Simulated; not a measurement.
# A hole started on a pair of Cl atoms pulled together in SrCl2 (Fm-3m)

Aim: find out whether an added hole stays on a pair of Cl atoms pulled together in SrCl2 (Fm-3m) by distorting the lattice there, how its energy compares with the band edge, and how the answer depends on the level of theory. The model is a cell of 48 host atoms.

Main program and level: unnamed code; plane-wave PAW DFT, PBE0; relaxation of all atoms of a supercell at fixed charge in a uniform background; PAW set soft_1.

In doubt: the hybrid run may have settled on a false gap or state, so the values of those runs are not to be relied on; a hybrid run on one k-point, which bears on gaps, levels and energies.

### 1. The starting structure

The cell holds 48 atoms: 16 Sr and 32 Cl. Cell: a = 11.965 Å, b = 11.965 Å, c = 11.965 Å, α = 109.5°, β = 109.5°, γ = 109.5°. It derives from SrCl2 (space group Fm-3m). Nearest the centre at fractional (0.375, 0.375, 0.250): Cl27 at 1.29 Å, Cl38 at 1.29 Å, Sr10 at 2.44 Å, Sr7 at 2.44 Å, Cl21 at 3.86 Å, Cl23 at 3.86 Å, Cl26 at 3.86 Å, Cl18 at 3.86 Å. The cell carries charge +1.

Screening for the image-charge correction: ε∞ = 3.01, ε0 = 7.80, computed on the host (DFPT, PBEsol).

The cell's shortest repeat is 12.0 Å.

The centre named in tables marks the trial (a pair of Cl atoms pulled together), and distances without another origin count from it. The distances above are those of the displaced start.

### 2. Relaxation with the hole, PBE0

A share of exact exchange removes much of the self-interaction that would spread the carrier over the cell. The share of exact exchange was chosen, not fitted; 1/ε∞ of the host is 0.33. A carrier doesn't trap itself from the perfect lattice, where equivalent sites compete, so the atoms around the trial site start displaced and the spin starts there. The total moment is locked to that of one carrier.

File qp1_M1_trap.hrelax/input.yaml:

```yaml
crystal:
  lattice:
    - [-6.9078792, 6.9078792, 6.9078792]
    - [6.9078792, -6.9078792, 6.9078792]
    - [6.9078792, 6.9078792, -6.9078792]
  atoms:
    - { symbol: Sr, position: [0.0, 0.0, 0.0] }
    - { symbol: Sr, position: [0.0, 0.25, 0.75] }
    - { symbol: Sr, position: [0.0, 0.5, 0.5] }
    - { symbol: Sr, position: [0.0, 0.75, 0.25] }
    - { symbol: Sr, position: [0.25, 0.0, 0.75] }
    - { symbol: Sr, position: [0.25, 0.25, 0.5] }
    - { symbol: Sr, position: [0.25, 0.5, 0.25] }
    - { symbol: Sr, position: [0.25, 0.75, 0.0] }
    - { symbol: Sr, position: [0.5, 0.0, 0.5] }
    - { symbol: Sr, position: [0.5, 0.25, 0.25] }
    - { symbol: Sr, position: [0.5, 0.5, 0.0] }
    - { symbol: Sr, position: [0.5, 0.75, 0.75] }
    - { symbol: Sr, position: [0.75, 0.0, 0.25] }
    - { symbol: Sr, position: [0.75, 0.25, 0.0] }
    - { symbol: Sr, position: [0.75, 0.5, 0.75] }
    - { symbol: Sr, position: [0.75, 0.75, 0.5] }
    - { symbol: Cl, position: [0.0, 0.0, 0.25] }
    - { symbol: Cl, position: [0.0, 0.25, 0.0] }
    - { symbol: Cl, position: [0.0, 0.5, 0.75] }
    - { symbol: Cl, position: [0.0, 0.75, 0.5] }
    - { symbol: Cl, position: [0.25, 0.0, 0.0] }
    - { symbol: Cl, position: [0.25, 0.25, 0.75] }
    - { symbol: Cl, position: [0.25, 0.5, 0.5] }
    - { symbol: Cl, position: [0.25, 0.75, 0.25] }
    - { symbol: Cl, position: [0.5, 0.0, 0.75] }
    - { symbol: Cl, position: [0.5, 0.25, 0.5] }
    - { symbol: Cl, position: [0.468152, 0.468152, 0.25], spin: 0.5 }
    - { symbol: Cl, position: [0.5, 0.75, 0.0] }
    - { symbol: Cl, position: [0.75, 0.0, 0.5] }
    - { symbol: Cl, position: [0.75, 0.25, 0.25] }
    - { symbol: Cl, position: [0.75, 0.5, 0.0] }
    - { symbol: Cl, position: [0.75, 0.75, 0.75] }
    - { symbol: Cl, position: [0.0, 0.0, 0.75] }
    - { symbol: Cl, position: [0.0, 0.25, 0.5] }
    - { symbol: Cl, position: [0.0, 0.5, 0.25] }
    - { symbol: Cl, position: [0.0, 0.75, 0.0] }
    - { symbol: Cl, position: [0.25, 0.0, 0.5] }
    - { symbol: Cl, position: [0.281848, 0.281848, 0.25], spin: 0.5 }
    - { symbol: Cl, position: [0.25, 0.5, 0.0] }
    - { symbol: Cl, position: [0.25, 0.75, 0.75] }
    - { symbol: Cl, position: [0.5, 0.0, 0.25] }
    - { symbol: Cl, position: [0.5, 0.25, 0.0] }
    - { symbol: Cl, position: [0.5, 0.5, 0.75] }
    - { symbol: Cl, position: [0.5, 0.75, 0.5] }
    - { symbol: Cl, position: [0.75, 0.0, 0.0] }
    - { symbol: Cl, position: [0.75, 0.25, 0.75] }
    - { symbol: Cl, position: [0.75, 0.5, 0.5] }
    - { symbol: Cl, position: [0.75, 0.75, 0.25] }
  host:
    repeats: [1, 1, 1]
    atoms:
      - { symbol: Sr, position: [0.0, 0.0, 0.0] }
      - { symbol: Sr, position: [0.0, 0.25, 0.75] }
      # ... 46 more atoms of the perfect host
total_charge: 1
basis:
  ecutwfc: 420
  xc_grid: 2
hamiltonian:
  xc: pbe0
  pseudopotentials: { kind: paw, paw: { folder: soft_1 } }
kpoints:
  mp_grid: { grid: [1, 1, 1] }
magnetization:
  spin_polarized: true
  initial_magnetization: 1
  spin_locking: { lock_magnetization: hard }
scf:
  occupations: { method: fixed }
  max_iter: 100
output:
  forces: true
  charged_corrections:
    epsilon: 3.01
    static_epsilon: 7.8
    defect_position: [0.375, 0.375, 0.25]
relax:
  f_tol: 0.03
  max_steps: 45
  random_displacement: { amplitude: 0.02, seed: 822 }
checkpoint:
  write: "../qp1_M1_trap.hrelax.run"
  compress: false
  write_wavefunctions: true
  write_every: 100000
```

The run is started by

```sh
$ dft run input.yaml --threads 8 --pin off --max-ram 17899MiB --backend cpu --events-out ev --progress --plain --runs-dir out
```

Numbers of over 12 decimals in the logs are rounded to 6 here.

What it wrote:

```text
[... repeated set-up lines and file paths are left out, and long positions are rounded to six places ...]
Engine: dft, aarch64-unknown-linux-gnu
Pseudopotentials: kind: paw
Pseudopotential: Sr, paw, valence charge 10, recommended cutoff 420 eV (normal), soft_1/Sr.paw
Pseudopotential: Cl, paw, valence charge 7, recommended cutoff 420 eV (normal), soft_1/Cl.paw
Functional definition: PBE0
  parameter a = 0.25
  parameter kappa = 0.804
  parameter beta = 0.066725
  exchange = (1 - a)*pbe_x(kappa = kappa, mu = beta*pi^2/3) + a*exact_x
  correlation = pbe_c(beta = beta)
davidson cushion auto → on  (no smearing: the cushion is to keep the highest requested band from converging to the state above it; pin scf.eigensolver.cushion to override)
Crystal: 48 atoms, lattice volume = 1318.543 Å³
Basis set: ecut = 420 eV, 25699 PW (Γ), exchange–correlation on 160×160×160 points (8 copies of the dense FFT grid, shifted against one another)
Bands: 240, of which v1, the nominal top of the filled ones, is band 192 counted from 1 (191 counted from 0)
Symmetry: 1 space group operations
k-points: 1
Non-local potential: Sr, projectors of the file, l = 0: 3, l = 1: 2, l = 2: 2
Non-local potential: Cl, projectors of the file, l = 0: 2, l = 1: 2, l = 2: 1
PAW form: soft (Blöchl's): semilocal exchange-correlation on the pseudo side does not see the compensation charge
PAW frozen core: Sr, regenerated for the run's functional, and the local potential with it (the file was generated under x = pbe(κ = 0.804, μ = 0.219515), c = pbe(β = 0.066725))
PAW frozen core: Cl, regenerated for the run's functional, and the local potential with it (the file was generated under x = pbe(κ = 0.804, μ = 0.219515), c = pbe(β = 0.066725))
PAW one-centre angular grid: Sr, 110 points (default); XC on 64 Gauss nodes
PAW one-centre angular grid: Cl, 110 points (default); XC on 64 Gauss nodes
Initial density: superposition of atomic densities (chi_scale 0.1, normalization cell, long waves kept (reshape's long-wave potential 0.04 eV rms))
Starting moments: Σ|m| = 1 μB on 2 of 48 sites
Initial wavefunctions: pseudopotential atomic-orbital guess
Functional: x = pbe(κ = 0.804, μ = 0.219515), c = pbe(β = 0.066725), warm-up for x = 0.75 pbe(κ = 0.804, μ = 0.219515) + 0.25 exact, c = pbe(β = 0.066725)
iter 1 solved again at ethr=1.13e-2 eV; its pass at ethr=1.00e-1 eV (dr2=4.31e1 eV) is discarded
SCF iter   1: F=—  HF=-91392.341122 eV  |F-HF|=—  |Δ(HF+E_count)|=         —  Δρ=2.13e-2 (↑2.09e-2 ↓2.13e-2)  dr2=4.53e1  dr2_m=7.14e-2  M=1.000 μB ∫|m|=1.043 μB  β_m=0.30  ethr=1.13e-2  ⟨swp⟩=9.0  Hψ=3083  notcnv=0
preconditioner: auto → none  [insulator: Δε(μ)=0.723 eV  Ē_g=13.246 eV  n_scr=224 (ndim 8)  ℏωp=19.2 eV  f_vac=0.010]
SCF iter   2: F=—  HF=-91377.011590 eV  |F-HF|=—  |Δ(HF+E_count)|=    1.53e1  Δρ=1.15e-2 (↑9.76e-3 ↓1.15e-2)  dr2=1.11e1  dr2_m=1.26e-1  M=1.000 μB ∫|m|=1.090 μB  β_m=0.39  ethr=1.13e-2  ⟨swp⟩=4.5  Hψ=1193  notcnv=0
SCF iter   3: F=—  HF=-91375.500618 eV  |F-HF|=—  |Δ(HF+E_count)|=    1.51e0  Δρ=8.80e-3 (↑5.26e-3 ↓8.80e-3)  dr2=7.28e0  dr2_m=8.97e-2  M=1.000 μB ∫|m|=1.091 μB  β_m=0.33  ethr=2.90e-3  ⟨swp⟩=10.0  Hψ=1464  notcnv=0
SCF iter   4: F=—  HF=-91373.747833 eV  |F-HF|=—  |Δ(HF+E_count)|=    1.75e0  Δρ=5.51e-3 (↑2.98e-3 ↓5.51e-3)  dr2=1.61e0  dr2_m=5.80e-2  M=1.000 μB ∫|m|=1.077 μB  β_m=0.66  ethr=1.90e-3  ⟨swp⟩=4.5  Hψ=1200  notcnv=0
SCF iter   5: F=—  HF=-91374.448761 eV  |F-HF|=—  |Δ(HF+E_count)|=   7.01e-1  Δρ=8.36e-3 (↑1.17e-3 ↓8.36e-3)  dr2=3.55e0  dr2_m=1.74e-1  M=1.000 μB ∫|m|=1.152 μB  β_m=0.55  ethr=4.20e-4  ⟨swp⟩=6.5  Hψ=1459  notcnv=0
SCF iter   6: F=—  HF=-91374.032437 eV  |F-HF|=—  |Δ(HF+E_count)|=   4.16e-1  Δρ=6.58e-3 (↑5.65e-4 ↓6.58e-3)  dr2=2.02e0  dr2_m=1.17e-1  M=1.000 μB ∫|m|=1.138 μB  β_m=0.51  ethr=4.20e-4  ⟨swp⟩=4.0  Hψ=1131  notcnv=0
SCF iter   7: F=—  HF=-91373.763665 eV  |F-HF|=—  |Δ(HF+E_count)|=   2.69e-1  Δρ=4.67e-3 (↑3.74e-4 ↓4.67e-3)  dr2=1.03e0  dr2_m=6.48e-2  M=1.000 μB ∫|m|=1.112 μB  β_m=0.59  ethr=4.20e-4  ⟨swp⟩=4.0  Hψ=1109  notcnv=0  defer=1
SCF iter   8: F=—  HF=-91373.733913 eV  |F-HF|=—  |Δ(HF+E_count)|=   2.98e-2  Δρ=3.29e-3 (↑3.53e-4 ↓3.29e-3)  dr2=5.24e-1  dr2_m=3.01e-2  M=1.000 μB ∫|m|=1.093 μB  β_m=0.45  ethr=2.70e-4  ⟨swp⟩=5.0  Hψ=1156  notcnv=0
SCF iter   9: F=—  HF=-91373.697360 eV  |F-HF|=—  |Δ(HF+E_count)|=   3.66e-2  Δρ=1.94e-3 (↑1.80e-4 ↓1.94e-3)  dr2=1.79e-1  dr2_m=1.06e-2  M=1.000 μB ∫|m|=1.087 μB  β_m=0.68  ethr=1.37e-4  ⟨swp⟩=2.0  Hψ=1056  notcnv=0
SCF iter  10: F=—  HF=-91373.687556 eV  |F-HF|=—  |Δ(HF+E_count)|=   9.80e-3  Δρ=9.22e-4 (↑7.44e-5 ↓9.22e-4)  dr2=3.64e-2  dr2_m=2.62e-3  M=1.000 μB ∫|m|=1.087 μB  β_m=0.61  ethr=4.68e-5  ⟨swp⟩=3.0  Hψ=1090  notcnv=0
iter 11 solved again at ethr=5.34e-7 eV; its pass at ethr=9.50e-6 eV (dr2=2.05e-3 eV) is discarded
SCF iter  11: F=—  HF=-91373.685764 eV  |F-HF|=—  |Δ(HF+E_count)|=   1.79e-3  Δρ=2.20e-4 (↑4.40e-5 ↓2.20e-4)  dr2=2.06e-3  dr2_m=1.44e-4  M=1.000 μB ∫|m|=1.087 μB  β_m=0.57  ethr=5.34e-7  ⟨swp⟩=6.0  Hψ=2331  notcnv=0  defer=19
SCF iter  12: F=—  HF=-91373.685665 eV  |F-HF|=—  |Δ(HF+E_count)|=   9.92e-5  Δρ=1.78e-4 (↑2.18e-5 ↓1.78e-4)  dr2=1.50e-3  dr2_m=1.03e-4  M=1.000 μB ∫|m|=1.087 μB  β_m=0.55  ethr=5.34e-7  ⟨swp⟩=3.5  Hψ=1151  notcnv=0
SCF iter  13: F=—  HF=-91373.685517 eV  |F-HF|=—  |Δ(HF+E_count)|=   1.47e-4  Δρ=9.17e-5 (↑1.05e-5 ↓9.17e-5)  dr2=4.09e-4  dr2_m=2.67e-5  M=1.000 μB ∫|m|=1.088 μB  β_m=0.55  ethr=3.91e-7  ⟨swp⟩=2.0  Hψ=1056  notcnv=0
SCF iter  14: F=—  HF=-91373.687364 eV  |F-HF|=—  |Δ(HF+E_count)|=   1.85e-3  Δρ=3.63e-5 (↑7.37e-6 ↓3.63e-5)  dr2=6.42e-5  dr2_m=4.38e-6  M=1.000 μB ∫|m|=1.088 μB  β_m=0.50  ethr=1.07e-7  ⟨swp⟩=3.0  Hψ=1120  notcnv=0
SCF iter  15: F=—  HF=-91373.687357 eV  |F-HF|=—  |Δ(HF+E_count)|=   6.38e-6  Δρ=1.94e-5 (↑3.82e-6 ↓1.94e-5)  dr2=1.40e-5  dr2_m=1.34e-6  M=1.000 μB ∫|m|=1.088 μB  β_m=0.57  ethr=1.68e-8  ⟨swp⟩=4.5  Hψ=1241  notcnv=0
SCF iter  16: F=—  HF=-91373.687357 eV  |F-HF|=—  |Δ(HF+E_count)|=   5.23e-7  Δρ=5.63e-6 (↑1.59e-6 ↓5.63e-6)  dr2=9.41e-7  dr2_m=1.32e-7  M=1.000 μB ∫|m|=1.088 μB  β_m=0.53  ethr=3.64e-9  ⟨swp⟩=4.0  Hψ=1112  notcnv=0
SCF iter  17: F=—  HF=-91373.687357 eV  |F-HF|=—  |Δ(HF+E_count)|=   5.12e-8  Δρ=2.18e-6 (↑9.44e-7 ↓2.18e-6)  dr2=1.83e-7  dr2_m=2.25e-8  M=1.000 μB ∫|m|=1.088 μB  β_m=0.46  ethr=2.46e-10  ⟨swp⟩=5.5  Hψ=1332  notcnv=0
SCF iter  18: F=-91373.687357 eV  HF=-91373.687357 eV  |F-HF|=1.48e-8  |Δ(HF+E_count)|=   1.73e-8  Δρ=7.70e-7 (↑4.93e-7 ↓7.70e-7)  dr2=2.06e-8  dr2_m=3.16e-9  M=1.000 μB ∫|m|=1.088 μB  ethr=4.78e-11  ⟨swp⟩=5.5  Hψ=1294  notcnv=0
SCF 1 converged in 18 iterations: F = -91373.687357 eV  dr2 = 2.06e-8
[...]
SCF iter   4: F=—  HF=-91445.329842 eV  |F-HF|=—  |Δ(HF+E_count)|=   2.19e-3  Δρ=5.20e-5 (↑5.12e-5 ↓5.20e-5)  dr2=9.32e-5  dr2_m=1.46e-6  M=1.000 μB ∫|m|=1.111 μB  β_m=0.56  ethr=2.28e-8  ⟨swp⟩=4.0  Hψ=2513  notcnv=0
SCF iter   5: F=—  HF=-91445.329820 eV  |F-HF|=—  |Δ(HF+E_count)|=   2.23e-5  Δρ=2.33e-5 (↑2.29e-5 ↓2.33e-5)  dr2=1.41e-5  dr2_m=4.50e-7  M=1.000 μB ∫|m|=1.111 μB  β_m=0.69  ethr=2.28e-8  ⟨swp⟩=6.5  Hψ=1233  notcnv=0  defer=1
SCF iter   6: F=-91445.329818 eV  HF=-91445.329819 eV  |F-HF|=9.83e-7  |Δ(HF+E_count)|=   1.40e-6  Δρ=3.85e-6 (↑3.85e-6 ↓3.80e-6)  dr2=1.36e-6  dr2_m=3.51e-8  M=1.000 μB ∫|m|=1.111 μB  ethr=3.63e-9  ⟨swp⟩=6.5  Hψ=1451  notcnv=0  defer=3
SCF 12 stopped early in 6 iterations: F = -91445.329818 eV  dr2 = 1.36e-6
  Residual-converged pass: ⟨swp⟩=3.5  Hψ=1309  notcnv=0  max |occ|·‖R‖ = 5.1e-6 eV (tolerance 6.7e-6 eV)  dr2=1.36e-6  dr2_m=3.56e-8  dr2_onsite=3.51e-8  max |Δocc| = 0.0e0
hybrid outer 1: dexx = +1.648e-1 eV, tail = 5.40e-5 eV
SCF iter   1: F=—  HF=-91445.326486 eV  |F-HF|=—  |Δ(HF+E_count)|=         —  Δρ=1.53e-5 (↑1.53e-5 ↓1.50e-5)  dr2=1.22e-5  dr2_m=1.15e-8  M=1.000 μB ∫|m|=1.111 μB  β_m=0.30  ethr=7.05e-8  ⟨swp⟩=5.5  Hψ=1303  notcnv=0
SCF iter   2: F=—  HF=-91445.326486 eV  |F-HF|=—  |Δ(HF+E_count)|=   3.06e-7  Δρ=1.12e-5 (↑1.12e-5 ↓1.09e-5)  dr2=6.52e-6  dr2_m=8.99e-9  M=1.000 μB ∫|m|=1.111 μB  β_m=0.59  ethr=3.04e-9  ⟨swp⟩=7.0  Hψ=1167  notcnv=0  defer=1
SCF iter   3: F=—  HF=-91445.326485 eV  |F-HF|=—  |Δ(HF+E_count)|=   1.24e-6  Δρ=6.74e-6 (↑6.67e-6 ↓6.74e-6)  dr2=2.92e-6  dr2_m=1.24e-9  M=1.000 μB ∫|m|=1.111 μB  β_m=0.54  ethr=1.70e-9  ⟨swp⟩=7.0  Hψ=1419  notcnv=0  defer=1
SCF iter   4: F=—  HF=-91445.326484 eV  |F-HF|=—  |Δ(HF+E_count)|=   1.39e-6  Δρ=2.74e-6 (↑2.68e-6 ↓2.74e-6)  dr2=4.43e-7  dr2_m=7.58e-10  M=1.000 μB ∫|m|=1.111 μB  β_m=0.69  ethr=7.15e-10  ⟨swp⟩=4.5  Hψ=1085  notcnv=0  defer=5
SCF iter   5: F=-91445.326484 eV  HF=-91445.326484 eV  |F-HF|=3.09e-9  |Δ(HF+E_count)|=   2.26e-7  Δρ=2.84e-7 (↑2.72e-7 ↓2.84e-7)  dr2=4.39e-9  dr2_m=1.85e-10  M=1.000 μB ∫|m|=1.111 μB  ethr=1.11e-10  ⟨swp⟩=5.0  Hψ=1316  notcnv=0  defer=6
SCF 13 converged in 5 iterations: F = -91445.326484 eV  dr2 = 4.39e-9
  Residual-converged pass: ⟨swp⟩=3.0  Hψ=976  notcnv=0  max |occ|·‖R‖ = 2.8e-6 eV (tolerance 2.8e-6 eV)  dr2=4.33e-9  dr2_m=1.87e-10  dr2_onsite=1.22e-10  max |Δocc| = 0.0e0
hybrid outer 2: dexx = +3.526e-6 eV, tail = 1.94e-8 eV, Δε = 6.66e-4 eV (about 1.12e-5 eV left of the loop's levels), ΔF = 2.87e-2 eV/Å (tail 1.99e-3)
the search or the solves at the SCF's close seem to have found levels that the self-consistency loop had missed (the run counts 1). By its estimate they hold under 1e-12 electrons; where the run keeps them, the occupations were computed again with them
this state was not tested for a lower state beside it, because the functional holds exact exchange (a hybrid, or Hartree-Fock), whose exchange loop this test does not read (fock_operator); [...]
relax step   5: F+E_penalty+E_count = -91445.32648358 eV  Δ(F+E_penalty+E_count) = -3.987e-3 eV  max|allowed force component| = 1.642e-2 eV/Å  Δτ_max = 0.0125 Å  (11 SCF iters, accepted)
hybrid SCF converged: 2 outer / 11 inner (+0 warm-up), last move |dexx| = 3.53e-6 eV, tail = 1.94e-8 eV
Magnetization: 1.0000 μB (192.0000 up, 191.0000 down)
Absolute magnetization: 1.1121 μB (∫|ρ↑−ρ↓|, with the PAW one-centre terms)
Spin contamination: 0.0047 ħ² per cell (⟨S²⟩ above its minimum at these occupations)
Per-site moments (μB) at R_I (Å): [(0.000517782, 1.198314), (7.764008471408232e-6, 1.226975), (-2.5940948396162103e-5, 1.226482), [... 45 left out ...]
Free energy (F): -91445.326484 eV
Harris-Foulkes:  -91445.326484 eV  (|F-HF|=3.09e-9)
Internal energy: -91445.326484 eV  (E = F + TS)
E sigma→0 (E₀):  -91445.326484 eV
Fermi energy:    2.082237 (↑ 2.082237, ↓ 2.064257) eV
--- Per-component energies (eV) ---
  E_band       = -2992.856465
  E_kinetic    = 8638.717233
  E_local      = -18756.547287  (includes V_loc(G=0)·N_el)
  E_nonlocal   = 4711.399476
  E_hartree    = 5092.790880
  E_xc         = -4828.344293
  E_vxc        = -4827.970691  (∫ρ·V_xc dr)
  E_exx        = -1026.922417  (= α·E_x^exact, valence–valence)
  E_paw        = -64622.217960  (= ΣΔE_a)
  E_vpaw       = -890.195284  (= ΣTr[D̂ρ^β])
  E_aug_tail   = 0.003198  (compensation charges beyond the density's cutoff)
  E_ewald      = -20645.147162
  E_core_change = -9.058151  (= ΣΔE_core)
  E_smearing   = -0.000000  (= −TS)
  E_closure    = -0.000000  (closes the sum)
  E_deformation_potential = 11.880202  (in the stress; not in F)
  Σ components = -91445.326484   (vs F -91445.326484, Δ=0.00e0)
--- Forces (eV/Å), atoms counted from 1 ---
  atom   1  Sr     0.00705328     0.00471126    -0.00510321
  atom   2  Sr    -0.00970308    -0.00568774    -0.00160523
  [... 4 atoms left out ...]
  atom   7  Sr    -0.01480337     0.01585498    -0.00076861
  [... 2 atoms left out ...]
  atom  10  Sr     0.01642430    -0.01504745    -0.00010160
  [... 7 atoms left out ...]
  atom  18  Cl     0.00807484    -0.00288002    -0.00050363
  [... 2 atoms left out ...]
  atom  21  Cl    -0.00243549     0.00961688     0.00139950
  [... 1 atom left out ...]
  atom  23  Cl     0.00491635    -0.00995493     0.00369096
  [... 2 atoms left out ...]
  atom  26  Cl    -0.01070992     0.00332380     0.00175170
  atom  27  Cl    -0.00001531     0.00031022    -0.01085566
  [... 10 atoms left out ...]
  atom  38  Cl     0.00169480    -0.00037637     0.01071335
  [... 3 atoms left out ...]
  atom  42  Cl    -0.00408008     0.01098205    -0.00180093
  [... 1 atom left out ...]
  atom  44  Cl     0.00331551    -0.00937271    -0.00060859
  [... 4 atoms left out ...]
  max |Σ_I F_I| component: 2.10e-4 eV/Å
--- Charged-cell corrections in eV (Makov–Payne, q = +1.000 e, ε = 7.800) ---
  F (periodic)     = -91445.326484  (uncorrected; the corrections below are reported, never added to it)
  E_corr1          = +0.243143  (monopole, q²α_M/2εL)
  F Makov-Payne    = -91445.083340  (F + E_corr1; no measured alignment; for a localised charge, not one spread in a band: unchecked)
  no potential alignment in this run, which stands beside a crystal: run the host's input off dft write-host-input, and read the two finished runs by dft place-levels (neither reads a slab, a wire or a sheet, whose cell leaves a vacuum)
--- Band table (eV) ---
  k-point 0 ↑: bands = ["-32.7246", "-32.7233", "-32.7230", "-32.7218", [... 210 left out ...] "11.2394", "11.2781", "11.2911", "11.2955"]
  k-point 0 ↓: bands = ["-32.7241", "-32.7228", "-32.7224", "-32.7213", [... 210 left out ...] "11.2640", "11.2798", "11.2916", "11.2954"]
  guard bands above this table: 22 of the run's 240 bands. The solve was not asked for them (output.publish_guard_bands: true or output.eigenvalues: true publishes all)
--- Relaxed structure (5 steps of the walk, 5 accepted, 0 SCFs on fresh bases) ---
  F+E_penalty+E_count = -91445.32648358 eV   max|allowed force component| = 1.642e-2 eV/Å
  atoms:
    - { symbol: Sr, position: [-0.007870, -0.007858, -0.010929] }
    - { symbol: Sr, position: [0.001077, 0.253072, 0.754041] }
    [... 4 atoms left out ...]
    - { symbol: Sr, position: [0.234322, 0.515986, 0.250224] }
    [... 2 atoms left out ...]
    - { symbol: Sr, position: [0.515924, 0.234278, 0.250171] }
    [... 7 atoms left out ...]
    - { symbol: Cl, position: [0.002141, 0.252245, 0.007152] }
    [... 2 atoms left out ...]
    - { symbol: Cl, position: [0.252009, 0.001934, 0.006907] }
    [... 1 atom left out ...]
    - { symbol: Cl, position: [0.245214, 0.495010, 0.493243] }
    [... 2 atoms left out ...]
    - { symbol: Cl, position: [0.495218, 0.245319, 0.493410] }
    - { symbol: Cl, position: [0.468991, 0.469069, 0.250299] }
    [... 10 atoms left out ...]
    - { symbol: Cl, position: [0.281301, 0.281178, 0.250004] }
    [... 3 atoms left out ...]
    - { symbol: Cl, position: [0.504975, 0.255141, 0.007121] }
    [... 1 atom left out ...]
    - { symbol: Cl, position: [0.498135, 0.748245, 0.493443] }
    [... 4 atoms left out ...]
```

Wall time 5.8 min (8 threads of Arm Neoverse V2, shared host); peak memory 2.9 GiB.

Step by step:

```tsv
step	energy less that of the first step (eV)	largest force component (eV/Å)
1	0.0000	1.5999
2	-0.7352	0.2841
3	-0.8686	0.0967
4	-0.8928	0.0460
5	-0.8968	0.0164
```

The atoms that moved most (Å, from the sites as typed, ahead of the random displacement, the mean shift of all atoms taken out):

```tsv
atom	dx	dy	dz	length
Sr7	0.219	-0.219	0.000	0.309
Sr10	-0.219	0.218	0.000	0.309
Cl17	0.000	0.000	0.199	0.199
Cl48	-0.001	0.001	-0.198	0.199
Cl35	0.102	-0.100	-0.032	0.147
Cl24	0.100	-0.102	0.032	0.146
Cl30	-0.101	0.101	0.031	0.146
Cl41	-0.101	0.100	-0.032	0.146
```

The moves above count from the input, in which the atoms at the trial site were already displaced.

The atoms nearest to the centre after the run:

```tsv
atom	distance (Å)
Cl38	1.295
Cl27	1.297
Sr10	2.751
Sr7	2.752
Cl42	3.826
Cl18	3.827
Cl39	3.828
Cl23	3.828
Cl21	3.829
Cl26	3.830
Cl47	3.831
Cl44	3.831
```

Largest moments: 0.40 μB on Cl38, 0.40 μB on Cl27 and 0.02 μB on Cl48. The sizes of the moments in the atoms' spheres add to about 0.9 μB, shared by 2.3 atoms in effect, 94 % of it within 3.2 Å of the largest: the carrier is localised at or next to the trial site.

(Continued in part 2 of 2.)

[Logs are printed without paths, hosts, clocks, repeated set-up lines and the standing remarks that a program may print on its own settings, such as how far it seeks lower states.]

[Hosts, paths, dates, database ids (printed as entryN), source tags and the programs' standing remarks are cut or masked in the printed files.]

[For some hosts the program warned that the k-mesh of the response run may be too coarse for force constants and the static dielectric constant; such warnings are not shown here.]
